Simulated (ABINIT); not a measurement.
# Beyond one shot: Selenium (P3_121, 3 atoms a cell), part 2 of 2

Wanted: G0W0 and self-consistent gaps of Selenium (P3_121, 3 atoms a cell), with the cost of the cycles.

ABINIT 10.8.3; PBE and many-body steps on it, plane waves. Known limits of the many-body steps: not at the basis limit; no spin-orbit coupling; coarse k mesh.

So far. Step 14 (QSGW, cycle 4): Against the cycle before, the gap moves by +0.028 eV.

## (17) QSGW, cycle 5

This step: QSGW on PBE, plane waves, norm-conserving pseudopotentials.

Input file run.abi:

```
acell 3*1.0 Angstrom
rprim 
  4.366199999998 0.000000000000 0.000000000000
  -2.183099999999 3.781240118002 0.000000000000
  0.000000000000 0.000000000000 4.953600000000
ntypat 1
znucl 34
natom 3
typat 1 1 1
xred 
  0.225400000000 0.000000000000 0.333333333333
  0.000000000000 0.225400000000 0.666666666667
  0.774600000000 0.774600000000 -0.000000000000
pp_dirpath "pseudos"
pseudos "Se.upf"
ecut 48
ngkpt 3 3 2
nshiftk 1
shiftk 0 0 0
kptopt 1
chksymbreak 0
istwfk *1
occopt 1
irdwfk 1
optdriver 4
nband 82
gwcalctyp 28
ecutsigx 48
symsigma 0
nkptgw 6
kptgw 
  0.0000000000 0.0000000000 0.0000000000
  0.3333333333 0.0000000000 0.0000000000
  0.3333333333 0.3333333333 0.0000000000
  0.0000000000 0.0000000000 0.5000000000
  0.3333333333 0.0000000000 0.5000000000
  0.3333333333 0.3333333333 0.5000000000
bdgw 
  31 53
  31 53
  31 53
  31 53
  31 53
  31 53
ecuteps 3.2
irdscr 1
ppmodel 1
irdqps 1
rhoqpmix 0.3
indata_prefix "in"
outdata_prefix "out"
tmpdata_prefix "tmp"
```

Run with:

```
$ OMP_NUM_THREADS=1 mpirun -n 4 abinit run.abi > log
```

It took 81 s on 4 MPI ranks of Arm Neoverse V2, shared host; peak memory 2.5 GiB.

Numbers from this step:

```yaml
quasiparticle_gap_on_the_mesh: 2.107 eV
gap_of_the_density_functional_on_the_mesh: 1.261 eV
k_of_the_valence_top: 0.3333, 0.3333, 0.5
k_of_the_conduction_bottom: 0, 0, 0.5
least_direct_quasiparticle_gap_on_the_computed_points: 2.121 eV
```

Against the cycle before, the gap moves by +0.017 eV.

## (18) Screening, 3×3×2 mesh, 82 bands, screening to 87.1 eV

This step: RPA screening on PBE, plane waves, norm-conserving pseudopotentials.

Input file run.abi:

```
acell 3*1.0 Angstrom
rprim 
  4.366199999998 0.000000000000 0.000000000000
  -2.183099999999 3.781240118002 0.000000000000
  0.000000000000 0.000000000000 4.953600000000
ntypat 1
znucl 34
natom 3
typat 1 1 1
xred 
  0.225400000000 0.000000000000 0.333333333333
  0.000000000000 0.225400000000 0.666666666667
  0.774600000000 0.774600000000 -0.000000000000
pp_dirpath "pseudos"
pseudos "Se.upf"
ecut 48
ngkpt 3 3 2
nshiftk 1
shiftk 0 0 0
kptopt 1
chksymbreak 0
istwfk *1
occopt 1
irdwfk 1
optdriver 3
nband 82
ecuteps 3.2
inclvkb 2
awtr 1
symchi 1
gwcalctyp 28
mbpt_sciss 1.021 eV
nqptdm 1
qptdm 
  0 0 0
indata_prefix "in"
outdata_prefix "out"
tmpdata_prefix "tmp"
```

The job ended after 12 s (4 MPI ranks; peak memory 1.6 GiB).

Numbers from this step:

- ε∞ with local fields, on this mesh, along the program's q direction: 11.48
- the same without local fields: 12.93
- plasma frequency: 34.84 eV
- plane waves in the screening matrix: 157

This screening uses the functional's bands under a rigid shift, the mean opening of the cycle before.

## (19) Screening, 3×3×2 mesh, 82 bands, screening to 87.1 eV

This step: RPA screening on PBE from quasiparticle energies and orbitals, plane waves, norm-conserving pseudopotentials.

run.abi, as its differences from that of step 18:

```diff
@@ -30,7 +30,11 @@
 symchi 1
+irdqps 1
 gwcalctyp 28
-mbpt_sciss 1.021 eV
-nqptdm 1
+nqptdm 5
 qptdm 
-  0 0 0
+  0.3333333333 0.0000000000 0.0000000000
+  0.3333333333 0.3333333333 0.0000000000
+  0.0000000000 0.0000000000 0.5000000000
+  0.3333333333 0.0000000000 0.5000000000
+  0.3333333333 0.3333333333 0.5000000000
 indata_prefix "in"
```

Input file mrgscr.stdin:

```
2
merged
q0_SCR
out_SCR
1
```

Run with:

```
$ OMP_NUM_THREADS=1 mpirun -n 4 abinit run.abi > log; mrgscr < mrgscr.stdin
```

It took 19 s on 4 MPI ranks; peak memory 1.4 GiB; 76 s of CPU time.

Numbers from this step:

- plasma frequency: 34.84 eV
- plane waves in the screening matrix: 157

This screening reads the quasiparticle levels of the cycle before.

## (20) QSGW, cycle 6

This step: QSGW on PBE, plane waves, norm-conserving pseudopotentials.

run.abi, as its differences from that of step 19:

```diff
@@ -24,12 +24,10 @@
 irdwfk 1
-optdriver 3
+optdriver 4
 nband 82
-ecuteps 3.2
-inclvkb 2
-awtr 1
-symchi 1
-irdqps 1
 gwcalctyp 28
-nqptdm 5
-qptdm 
+ecutsigx 48
+symsigma 0
+nkptgw 6
+kptgw 
+  0.0000000000 0.0000000000 0.0000000000
   0.3333333333 0.0000000000 0.0000000000
@@ -39,2 +37,14 @@
   0.3333333333 0.3333333333 0.5000000000
+bdgw 
+  31 53
+  31 53
+  31 53
+  31 53
+  31 53
+  31 53
+ecuteps 3.2
+irdscr 1
+ppmodel 1
+irdqps 1
+rhoqpmix 0.3
 indata_prefix "in"
```

Run with:

```
$ OMP_NUM_THREADS=1 mpirun -n 4 abinit run.abi > log
```

Wall time 81 s (4 MPI ranks); peak memory 2.5 GiB.

This step gave:

```
quasiparticle gap on the mesh                         : 2.115 eV
gap of the density functional on the mesh             : 1.261 eV
k of the valence top                                  : 0.3333, 0.3333, 0.5
k of the conduction bottom                            : 0, 0, 0.5
least direct quasiparticle gap on the computed points : 2.126 eV
```

Against the cycle before, the gap moves by +0.008 eV.

## (21) Side by side

Times are wall times on 4 MPI ranks of Arm Neoverse V2, shared host, good to a factor of about two. A run's time includes the screening step that it read.

```csv
run,mesh,bands,screening cutoff (eV),DFT gap (eV),gap on the mesh (eV),direct (eV),ε∞ used,time
G0W0,3×3×2,82,87.1,1.261,1.904,1.904,15.72,34 s
"QSGW, cycle 1",3×3×2,82,87.1,1.261,1.939,2.046,15.72,1.8 min
"QSGW, cycle 2",3×3×2,82,87.1,1.261,2.006,2.087,11.79,1.9 min
"QSGW, cycle 3",3×3×2,82,87.1,1.261,2.062,2.104,11.62,1.9 min
"QSGW, cycle 4",3×3×2,82,87.1,1.261,2.090,2.113,11.55,1.9 min
"QSGW, cycle 5",3×3×2,82,87.1,1.261,2.107,2.121,11.50,1.9 min
"QSGW, cycle 6",3×3×2,82,87.1,1.261,2.115,2.126,11.48,1.9 min
```

## (22) What came out

```json
{
 "G0W0": "1.904 eV",
 "QSGW, cycle 1": "1.939 eV",
 "QSGW, cycle 2": "2.006 eV",
 "QSGW, cycle 3": "2.062 eV",
 "QSGW, cycle 4": "2.090 eV",
 "QSGW, cycle 5": "2.107 eV",
 "QSGW, cycle 6": "2.115 eV",
 "known limits": "not at the basis limit; no spin-orbit coupling; coarse k mesh"
}
```

What this shows: Only the bands that the input lists are updated; the others, empty or deep, keep the functional's energies or take a rigid shift. QSGW ends at 2.11 eV, +0.21 eV from G0W0, after 6 cycles that took 11 min beside the first screening; the last moved the gap by 0.008 eV. Against experiment, by QSGW, cycle 6: the gap of 2.11 eV lies +0.43 eV from the measured 1.68 eV (electronic, 78 K, 2023); the gap of 2.11 eV lies +0.16 eV from the measured 1.95 ± 0.04 eV (optical, 2017). An exciton line or allowed optical edge lies below the quasiparticle gap by the binding energy; a forbidden edge can push the onset above it. These are gaps on the mesh, at modest bands and cutoff. The calculation has static nuclei and no excitons; a measured gap holds zero-point and thermal motion, which mostly lowers it. Bands and cutoff are finite, so the gap is not at the basis limit. The miss can reach some tenths of an eV and take either sign; the mesh is an error of its own. A denser mesh or path gives a starting gap of 1.03 eV: the GW mesh misses a band edge, so its gaps are not the fundamental one. The 3×3×2 mesh is coarse for this cell, which bears on the long-range parts of exchange and screening. In the updated screening the q = 0 part is built from Kohn-Sham bands under a rigid shift, the other q from the quasiparticle levels. The many-body steps are scalar-relativistic: spin-orbit coupling is not in them.

[Paths, hosts, dates, memory and timing lines, banners, echoed tables and standing remarks are left out of the program output.]

[Logs are printed without paths, hosts, clocks, repeated set-up lines and the standing remarks that a program may print on its own settings, such as how far it seeks lower states.]

[Runs of the session that timed out or met a known fault of the program may be left out.]

[Hosts, paths, dates, database ids (printed as entryN), source tags and the programs' standing remarks are cut or masked in the printed files.]

[G0W0 gaps are taken among the corrected bands and points alone; a level outside them can change the order at an edge.]

[Where the unnamed code stands beside ABINIT at settings called matched, ABINIT's density can come from a denser mesh and the files from another edition; pairs whose starting gaps differed by over 0.03 eV were left out, so agreement reads better than it is.]
